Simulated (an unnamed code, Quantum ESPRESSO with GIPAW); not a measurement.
# Working through the 23Na shielding tensor of NaBH4

A GIPAW calculation (PBEsol, plane-wave PAW, Quantum ESPRESSO with GIPAW in a patched development version; no macroscopic shape term) gives this shielding tensor, in ppm and Cartesian axes, for one Na site of NaBH4 (atom 1; NaH12; site symmetry -42m):

```
    558.50        0.00        0.00
      0.00      562.12        0.00
      0.00        0.00      558.50
```

The cell is the P-43m form of a database entry, atoms relaxed, static and at 0 K.

**Task.** Find the isotropic shielding, the principal values, span and skew, and the reduced anisotropy and asymmetry.

1. The isotropic value is a third of the trace: (558.50 + 562.12 + 558.50) / 3 = 559.7 ppm.

2. Line positions depend to first order on the symmetric part alone, (σ + σᵀ)/2, which here differs from the tensor by rounding at most. Less the isotropic value it is

```
     -1.21        0.00        0.00
      0.00        2.41        0.00
      0.00        0.00       -1.21
```

3. For this traceless matrix D, let p = tr(D²)/6 = 1.456 and q = det(D)/2 = 1.757. With φ = arccos(q / p^(3/2)) / 3 = 0.00°, the eigenvalues are 2√p cos(φ + 120°·m): 2.4, -1.2 and -1.2. So σ11 = 558.5, σ22 = 558.5 and σ33 = 562.1 ppm.

4. Span Ω = σ33 − σ11 = 3.6 ppm. Skew κ = 3(σ_iso − σ22)/Ω = 1.00.

5. In the Haeberlen order, zz is the value farthest from σ_iso (562.1), yy the nearest (558.5). The reduced anisotropy is σ_zz − σ_iso = 2.4 ppm and η = (σ_yy − σ_xx)/(σ_zz − σ_iso) = 0.00. η = 0 and κ = ±1 follow from the axis through the site.

6. From the shielding alone, a static powder pattern of a rigid site is 3.6 ppm wide, with its peak 3.6 ppm from the most shielded edge; the quadrupolar coupling of this nucleus reshapes it and can swamp it.

Wall times in the study that this comes from, which may hold more runs than are used here (PBEsol, NaBH4, 24 atoms, k-mesh 4×4×4), on shared hosts:

| program | run | cutoff | hardware | wall time |
| --- | --- | --- | --- | --- |
| unnamed code | SCF and fields at the nuclei | 420 eV | 4 threads of Arm Neoverse V1 | 4 s |

Each time is that of one step. Some steps read the files of earlier runs, which need not all be listed here.

[Banner, clock, file and message-heading lines were taken out of the pw.x and gipaw.x logs.]

[Logs are printed without paths, hosts, clocks, repeated set-up lines and the standing remarks that a program may print on its own settings, such as how far it seeks lower states.]

[Hosts, paths, dates, database ids (printed as entryN), source tags and the programs' standing remarks are cut or masked in the printed files.]

[This study's Quantum ESPRESSO runs used a patched development version (8.0dev).]
